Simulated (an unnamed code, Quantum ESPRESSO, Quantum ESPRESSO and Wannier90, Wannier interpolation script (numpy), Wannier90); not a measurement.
**Rh: intrinsic spin Hall effect**

Wanted: a Wannier model of Rh with spin–orbit coupling and its spin Hall conductivity.

Main program and level: Quantum ESPRESSO and Wannier90; PBE, plane waves, spinors with spin–orbit coupling; Wannier interpolation.

The database entry behind the starting cell differs from later determinations by our own check (an axis about 0.2 % short against later determinations), so it need not match the best structure at ambient conditions.

### Step 1. Starting point

It takes space group Fm-3m (No. 225, cubic). Conventional cell: a = 3.796 Å, b = 3.796 Å, c = 3.796 Å, α = 90.00°, β = 90.00°, γ = 90.00°. Nearest to Rh lie 12 Rh at 2.68 Å.

The cell is taken from the Crystallography Open Database. 

### Step 2. SCF on spinors

Without spin–orbit coupling the spin Hall conductivity of a non-magnetic crystal vanishes, so the run uses two-component states. It also sets the energy scale for the windows of the Wannier step.

File scf.in:

```
&control
  calculation = 'scf', prefix = 'w', outdir = './tmp', pseudo_dir = './pseudo'
/
&system
  ibrav = 0, nat = 1, ntyp = 1
  ecutwfc = 75
  occupations = 'smearing', smearing = 'fd', degauss = 0.003675
  nbnd = 29
  noncolin = .true., lspinorb = .true.
/
&electrons
  conv_thr = 1e-09, mixing_beta = 0.4, mixing_mode = 'plain', electron_maxstep = 100
/
CELL_PARAMETERS angstrom
 0.00000000 1.89785000 1.89785000
 1.89785000 0.00000000 1.89785000
 1.89785000 1.89785000 0.00000000
ATOMIC_SPECIES
 Rh 1.0 Rh.upf
ATOMIC_POSITIONS crystal
 Rh 0.00000000 0.00000000 0.00000000
K_POINTS automatic
 9 9 9 0 0 0
```

Run with:

```sh
OMP_NUM_THREADS=1 mpirun -n 2 pw.x -nk 2 -in scf.in > scf.out
```

What it wrote:

```text
[excerpt: banner, timings and solver notes left out]
Program PWSCF v.7.5 starts
     bravais-lattice index     =            0
     lattice parameter (alat)  =       5.0720  a.u.
     unit-cell volume          =      92.2597 (a.u.)^3
     number of atoms/cell      =            1
     number of atomic types    =            1
     number of electrons       =        17.00
     number of Kohn-Sham states=           29
     kinetic-energy cutoff     =      75.0000  Ry
     charge density cutoff     =     300.0000  Ry
     scf convergence threshold =      1.0E-09
     mixing beta               =       0.4000
     number of iterations used =            8  plain     mixing
     Exchange-correlation= PBE
                           (   1   4   3   4   0   0   0)
     Non magnetic calculation with spin-orbit
     celldm(1)=   5.071959  celldm(2)=   0.000000  celldm(3)=   0.000000
     celldm(4)=   0.000000  celldm(5)=   0.000000  celldm(6)=   0.000000
     crystal axes: (cart. coord. in units of alat)
               a(1) = (   0.000000   0.707107   0.707107 )
               a(2) = (   0.707107   0.000000   0.707107 )
               a(3) = (   0.707107   0.707107   0.000000 )
     reciprocal axes: (cart. coord. in units 2 pi/alat)
               b(1) = ( -0.707107  0.707107  0.707107 )
               b(2) = (  0.707107 -0.707107  0.707107 )
               b(3) = (  0.707107  0.707107 -0.707107 )
     PseudoPot. # 1 for Rh read from file:
     ./pseudo/Rh.upf
     Pseudo is Norm-conserving + core correction, Zval = 17.0
     Generated using ONCVPSP code by D. R. Hamann
     atomic species   valence    mass     pseudopotential
     Rh               17.00     1.00000     Rh( 1.00)
     48 Sym. Ops., with inversion, found
   Cartesian axes
     site n.     atom                  positions (alat units)
         1        Rh     tau(   1) = (   0.0000000   0.0000000   0.0000000  )
     number of k points=    35  Fermi-Dirac smearing, width (Ry)=  0.0037
                       cart. coord. in units 2pi/alat
        k(    1) = (   0.0000000   0.0000000   0.0000000), wk =   0.0013717
        k(    2) = (   0.0785674   0.0785674  -0.0785674), wk =   0.0109739
        k(    3) = (   0.1571348   0.1571348  -0.1571348), wk =   0.0109739
        k(    4) = (   0.2357023   0.2357023  -0.2357023), wk =   0.0109739
        k(    5) = (   0.3142697   0.3142697  -0.3142697), wk =   0.0109739
        k(    6) = (   0.1571348   0.0000000  -0.0000000), wk =   0.0082305
        k(    7) = (   0.2357023   0.0785674  -0.0785674), wk =   0.0329218
        k(    8) = (   0.3142697   0.1571348  -0.1571348), wk =   0.0329218
[... cut ...]
    23.1852  23.1852  29.8420  29.8420  31.7940  31.7940  36.4309  36.4309
    39.0662  39.0662  45.1775  45.1775  49.8948
          k = 0.0000-0.3143 0.4714 (  1019 PWs)   bands (ev):
   -55.9121 -55.9121 -26.5654 -26.5654 -22.7872 -22.7872 -22.5376 -22.5376
    18.5856  18.5856  18.7262  18.7262  18.8076  18.8076  21.5078  21.5078
    22.4624  22.4624  27.2536  27.2536  35.5314  35.5314  35.7171  35.7171
    40.4527  40.4527  46.2406  46.2407  47.9178
          k =-0.0786-0.5500 0.7071 (  1017 PWs)   bands (ev):
   -55.8937 -55.8937 -26.6059 -26.6059 -22.8378 -22.8378 -22.5870 -22.5870
    16.9973  16.9973  17.3338  17.3338  21.5299  21.5299  22.8056  22.8056
    23.6562  23.6562  27.7729  27.7729  35.3253  35.3253  35.8292  35.8292
    36.3893  36.3893  46.3815  46.3816  48.1130
          k =-0.0000-0.4714 0.6285 (  1008 PWs)   bands (ev):
   -55.8905 -55.8905 -26.6111 -26.6111 -22.8277 -22.8277 -22.6194 -22.6194
    17.3705  17.3705  17.9435  17.9435  20.5109  20.5109  22.1049  22.1049
    23.6421  23.6421  30.5028  30.5028  32.6903  32.6903  34.9113  34.9113
    37.1885  37.1885  46.0947  46.0947  51.2782
          k =-0.0786-0.3928 0.7071 (  1022 PWs)   bands (ev):
   -55.8922 -55.8922 -26.6072 -26.6072 -22.8097 -22.8097 -22.6322 -22.6322
    17.8148  17.8148  18.5806  18.5806  19.3658  19.3658  21.7348  21.7348
    23.6421  23.6421  30.5809  30.5809  33.5694  33.5694  34.7197  34.7197
    36.4559  36.4559  48.1499  48.1499  48.5635
     the Fermi energy is    22.7923 ev
!    total energy              =    -234.56124227 Ry
     estimated scf accuracy    <          6.1E-10 Ry
     smearing contrib. (-TS)   =      -0.00059024 Ry
     internal energy E=F+TS    =    -234.56065203 Ry
     The total energy is F=E-TS. E is the sum of the following terms:
     one-electron contribution =     -49.56276416 Ry
     hartree contribution      =      37.59354137 Ry
     xc contribution           =     -37.86315576 Ry
     ewald contribution        =    -184.72827348 Ry
     convergence has been achieved in   8 iterations
     XML data file, charge density, pseudopotentials, collected wavefunctions
     Called by init_run:
     Called by electrons:
     Called by c_bands:
     Called by *egterg:
     Called by h_psi:
                                        0.00s GPU  (     580 calls)
     General routines
     Parallel routines
=------------------------------------------------------------------------------=
   JOB DONE.
=------------------------------------------------------------------------------=
=------------------------------------------------------------------------------=
   JOB DONE.
=------------------------------------------------------------------------------=
```

The job ended after 8.5 s (2 MPI ranks of Intel Xeon 6975P-C (Granite Rapids), shared host).

Numbers from this step:

| Property | Result |
| --- | --- |
| Fermi energy | 22.79 eV |

The run, held to time reversal, converged; its Fermi energy lies at 22.79 eV on this program's zero.

### Step 3. Reference path

A path that lies mostly off the mesh serves as the test of the interpolation.

File bands.in:

```
&control
  calculation = 'bands', prefix = 'w', outdir = './tmp', pseudo_dir = './pseudo', verbosity = 'low'
/
&system
  ibrav = 0, nat = 1, ntyp = 1
  ecutwfc = 75
  occupations = 'smearing', smearing = 'fd', degauss = 0.003675
  nbnd = 29
  noncolin = .true., lspinorb = .true.
/
&electrons
  conv_thr = 1e-09, mixing_beta = 0.4, mixing_mode = 'plain', electron_maxstep = 100, diago_full_acc = .true.
/
CELL_PARAMETERS angstrom
 0.00000000 1.89785000 1.89785000
 1.89785000 0.00000000 1.89785000
 1.89785000 1.89785000 0.00000000
ATOMIC_SPECIES
 Rh 1.0 Rh.upf
ATOMIC_POSITIONS crystal
 Rh 0.00000000 0.00000000 0.00000000
K_POINTS crystal_b
6
 0.00000000 0.00000000 0.00000000 10
 0.50000000 0.00000000 0.50000000 10
 0.62500000 0.25000000 0.62500000 10
 0.37500000 0.37500000 0.75000000 10
 0.00000000 0.00000000 0.00000000 10
 0.50000000 0.50000000 0.50000000 10
```

Run with:

```sh
OMP_NUM_THREADS=1 mpirun -n 2 pw.x -nk 2 -in bands.in > bands.out
```

What it wrote:

```text
[excerpt: banner, timings and solver notes left out]
[banner, memory and clock lines left out]
     bravais-lattice index     =            0
     lattice parameter (alat)  =       5.0720  a.u.
     unit-cell volume          =      92.2597 (a.u.)^3
     number of atoms/cell      =            1
     number of atomic types    =            1
     number of electrons       =        17.00
     number of Kohn-Sham states=           29
     kinetic-energy cutoff     =      75.0000  Ry
     charge density cutoff     =     300.0000  Ry
     Exchange-correlation= PBE
[...]
23.2791  23.2791  23.4218  23.4218  32.0338  32.0338  38.5970  38.5970
    44.3181  44.3181  44.7053  44.7053  51.2800
          k = 0.3536 0.3536 0.3536 (  1008 PWs)   bands (ev):
   -55.9279 -55.9279 -26.5451 -26.5451 -22.8296 -22.8296 -22.3842 -22.3842
    16.6685  16.6685  19.5058  19.5058  19.7878  19.7878  23.3383  23.3383
    23.5090  23.5090  23.5516  23.5516  31.5518  31.5518  38.4813  38.4813
    44.0944  44.0944  44.4826  44.4826  51.4665
     XML data file, pseudopotentials, collected wavefunctions
                                        0.00s GPU  (     858 calls)
                                        0.00s GPU  (     858 calls)
```

Wall time 8.2 s (2 MPI ranks); 16 s of CPU time.

### Step 4. Non-self-consistent run

This interface needs every point of a uniform mesh, without symmetry, and many empty states for the outer window.

File nscf.in:

```
&control
  calculation = 'nscf', prefix = 'w', outdir = './tmp', pseudo_dir = './pseudo', verbosity = 'low'
/
&system
  ibrav = 0, nat = 1, ntyp = 1
  ecutwfc = 75
  occupations = 'smearing', smearing = 'fd', degauss = 0.003675
  nbnd = 46
  noncolin = .true., lspinorb = .true.
  nosym = .true., noinv = .true.
/
&electrons
  conv_thr = 1e-09, mixing_beta = 0.4, mixing_mode = 'plain', electron_maxstep = 100, diago_full_acc = .true.
/
CELL_PARAMETERS angstrom
 0.00000000 1.89785000 1.89785000
 1.89785000 0.00000000 1.89785000
 1.89785000 1.89785000 0.00000000
ATOMIC_SPECIES
 Rh 1.0 Rh.upf
ATOMIC_POSITIONS crystal
 Rh 0.00000000 0.00000000 0.00000000
K_POINTS crystal
216
 0.0000000000 0.0000000000 0.0000000000 0.00462963
 0.0000000000 0.0000000000 0.1666666667 0.00462963
 0.0000000000 0.0000000000 0.3333333333 0.00462963
 ... (the rest of the uniform mesh)
```

Run with:

```sh
OMP_NUM_THREADS=1 mpirun -n 2 pw.x -nk 2 -in nscf.in > nscf.out
```

What it wrote:

```text
[excerpt: banner, timings and solver notes left out]
[banner, memory and clock lines left out]
     bravais-lattice index     =            0
     lattice parameter (alat)  =       5.0720  a.u.
     unit-cell volume          =      92.2597 (a.u.)^3
     number of atoms/cell      =            1
     number of atomic types    =            1
     number of electrons       =        17.00
     number of Kohn-Sham states=           46
     kinetic-energy cutoff     =      75.0000  Ry
     charge density cutoff     =     300.0000  Ry
[...]
Dense  grid:     7991 G-vectors     FFT dimensions: (  27,  27,  27)
     The potential is recalculated from file :
     ./tmp/w.save/charge-density
     Starting wfcs are   20 randomized atomic wfcs +   26 random wfcs
     Band Structure Calculation
     End of band structure calculation
     Number of k-points >= 100: set verbosity='high' to print the bands.
     the Fermi energy is    22.6702 ev
     (compare with:    22.7923 eV, computed in scf)
     XML data file, pseudopotentials, collected wavefunctions
                                        0.00s GPU  (    3492 calls)
                                        0.00s GPU  (    3492 calls)
```

Elapsed: 62 s, on 2 MPI ranks.

### Step 5. The interface to Wannier90

Overlaps between neighbouring points give spreads and the position operator; the spin matrices serve the spin current.

File pw2wan.in:

```
&inputpp
  outdir = './tmp', prefix = 'w', seedname = 'w'
  write_mmn = .true., write_amn = .true., write_spn = .true., spn_formatted = .true.
/
```

Run with:

```sh
OMP_NUM_THREADS=1 mpirun -n 2 pw2wannier90.x -in pw2wan.in > pw2wannier90.out
```

What it wrote:

```text
[excerpt: banner, timings and solver notes left out]
[banner, memory and clock lines left out]
     Reading nscf_save data
     ./tmp/w.save/
     IMPORTANT: XC functional enforced from input :
     Exchange-correlation= PBE
                           (   1   4   3   4   0   0   0)
     Any further DFT definition will be discarded
     Please, verify this is what you really want
     Reading collected, re-writing distributed wavefunctions
      Spin CASE ( non-collinear )
  Wannier mode is: standalone
  -----------------
  *** Reading nnkp
  -----------------
[...]
0.000000    0.000000    0.000000  1  1  1    1.000000
[... cut ...]
  *** Compute  A projections
  Number of local k points =      216
  AMN calculated
  ---------------
  *** Compute  M
  ---------------
  Number of local k points =      216
  MMN calculated
  ------------------
  *** Compute  Spin
  ------------------
  Number of local k points =      216
  SPIN calculated
  *** Orbital terms are not computed
  *** SHC terms are not computed
  ----------------
  *** Write bands
  ----------------
  *** Plot info is not printed
  *** Parity info is not printed
  ------------
  *** Stop pp
  ------------
     Internal routines:
     Internal routines:
```

Elapsed: 18 s, on 2 MPI ranks.

### Step 6. Wannier90

The subspace is chosen for smoothness across the zone with the frozen states kept; with no localisation steps the functions are the projections of the trial orbitals on that subspace.

File w.win:

```
num_wann = 18
num_bands = 38
exclude_bands = 1-8
dis_win_max = 65.16
dis_froz_max = 25.79
dis_num_iter = 100
dis_conv_tol = 1e-7
dis_mix_ratio = 0.8
num_iter = 0
conv_tol = 1e-6
conv_window = 4
num_print_cycles = 50
guiding_centres = true
spinors = true
spn_formatted = true
write_u_matrices = true
begin projections
f=0.000000,0.000000,0.000000:s;p;d
end projections
begin unit_cell_cart
ang
 0.00000000 1.89785000 1.89785000
 1.89785000 0.00000000 1.89785000
 1.89785000 1.89785000 0.00000000
end unit_cell_cart
begin atoms_frac
Rh 0.00000000 0.00000000 0.00000000
end atoms_frac
mp_grid = 6 6 6
begin kpoints
 0.0000000000 0.0000000000 0.0000000000
 0.0000000000 0.0000000000 0.1666666667
 0.0000000000 0.0000000000 0.3333333333
 ... (the rest of the uniform mesh)
end kpoints
```

Run with:

```sh
OMP_NUM_THREADS=1 mpirun -n 2 wannier90.x w > wannier90.out
```

What it wrote:

```text
[excerpt: banners, tables of k-points and intermediate centres left out]
                                    SYSTEM
                                    ------
                              Lattice Vectors (Ang)
                    a_1     0.000000   1.897850   1.897850
                    a_2     1.897850   0.000000   1.897850
                    a_3     1.897850   1.897850   0.000000
                   Unit Cell Volume:      13.67148  (Ang^3)
                        Reciprocal-Space Vectors (Ang^-1)
                    b_1    -1.655343   1.655343   1.655343
                    b_2     1.655343  -1.655343   1.655343
                    b_3     1.655343   1.655343  -1.655343
 *----------------------------------------------------------------------------*
 |   Site       Fractional Coordinate          Cartesian Coordinate (Ang)     |
 +----------------------------------------------------------------------------+
 | rh   1   0.00000   0.00000   0.00000   |    0.00000   0.00000   0.00000    |
 *----------------------------------------------------------------------------*
                                ------------
                                K-POINT GRID
                                ------------
             Grid size =  6 x  6 x  6      Total points =  216
 *---------------------------------- MAIN ------------------------------------*
 |  Number of Wannier Functions               :                18             |
 |  Number of Objective Wannier Functions     :                18             |
 |  Number of input Bloch states              :                38             |
 |  Output verbosity (1=low, 5=high)          :                 1             |
[... cut ...]
 |  Iter     Omega_I(i-1)      Omega_I(i)      Delta (frac.)    Time   |<-- DIS
 +---------------------------------------------------------------------+<-- DIS
[... further iterations ...]
             <<<      Delta < 1.000E-07  over  3 iterations     >>>
             <<< Disentanglement convergence criteria satisfied >>>
        Final Omega_I    14.15919526 (Ang^2)
 +----------------------------------------------------------------------------+
 Writing checkpoint file w.chk... done
 *------------------------------- WANNIERISE ---------------------------------*
[... further iterations ...]
 | Iter  Delta Spread     RMS Gradient      Spread (Ang^2)  |<-- CONV
 +--------------------------------------------------------------------+<-- CONV
 Initial State
      0     0.250E+02     0.0000000000       24.9570037779  <-- CONV
 Final State
  WF centre and spread    1  (  0.000000, -0.000000, -0.000000 )     2.10048337
  WF centre and spread    2  (  0.000000,  0.000000, -0.000000 )     2.10048337
  WF centre and spread    3  ( -0.000000, -0.000000,  0.000000 )     2.23757780
  WF centre and spread    4  (  0.000000,  0.000000, -0.000000 )     2.23757780
  WF centre and spread    5  (  0.000000,  0.000000,  0.000000 )     2.23761426
  WF centre and spread    6  ( -0.000000, -0.000000,  0.000000 )     2.23761426
  WF centre and spread    7  (  0.000000, -0.000000, -0.000000 )     2.23761426
  WF centre and spread    8  ( -0.000000,  0.000000, -0.000000 )     2.23761426
  WF centre and spread    9  (  0.000000,  0.000000, -0.000000 )     0.74293437
  WF centre and spread   10  ( -0.000000, -0.000000,  0.000000 )     0.74293437
  WF centre and spread   11  ( -0.000000, -0.000000,  0.000000 )     0.72644780
  WF centre and spread   12  (  0.000000,  0.000000,  0.000000 )     0.72644780
  WF centre and spread   13  (  0.000000, -0.000000, -0.000000 )     0.72644780
  WF centre and spread   14  (  0.000000,  0.000000, -0.000000 )     0.72644780
  WF centre and spread   15  ( -0.000000,  0.000000, -0.000000 )     0.74293442
  WF centre and spread   16  (  0.000000,  0.000000,  0.000000 )     0.74293442
  WF centre and spread   17  (  0.000000,  0.000000, -0.000000 )     0.72644781
  WF centre and spread   18  ( -0.000000, -0.000000, -0.000000 )     0.72644781
  Sum of centres and spreads (  0.000000, -0.000000, -0.000000 )    24.95700378
         Spreads (Ang^2)       Omega I      =    14.159195260
        ================       Omega D      =     0.000967290
                               Omega OD     =    10.796841228
    Final Spread (Ang^2)       Omega Total  =    24.957003778
 Writing checkpoint file w.chk... done
 *---------------------------------------------------------------------------*
 |                               PLOTTING                                    |
 *---------------------------------------------------------------------------*
 All done: wannier90 exiting
```

Hardware: 2 MPI ranks.

Read from the output:

* gauge-invariant spread: 14.16 Å²
* diagonal spread: 9.67e-4 Å²
* off-diagonal spread: 10.80 Å²
* total spread: 24.96 Å²

(Continued in part 2 of 2.)

[Logs and program files are shortened in this print: banners, set-up blocks, solver, clock and traceback lines can be left out without a mark of their own.]

[Logs are printed without paths, hosts, clocks, repeated set-up lines and the standing remarks that a program may print on its own settings, such as how far it seeks lower states.]

[Hosts, paths, dates, database ids (printed as entryN), source tags and the programs' standing remarks are cut or masked in the printed files.]

[Where a cell is said to come from a database of computed structures, the database is the Materials Project.]

[Lattice constants of own cells that a recipe calls measured were typed without a cited source.]
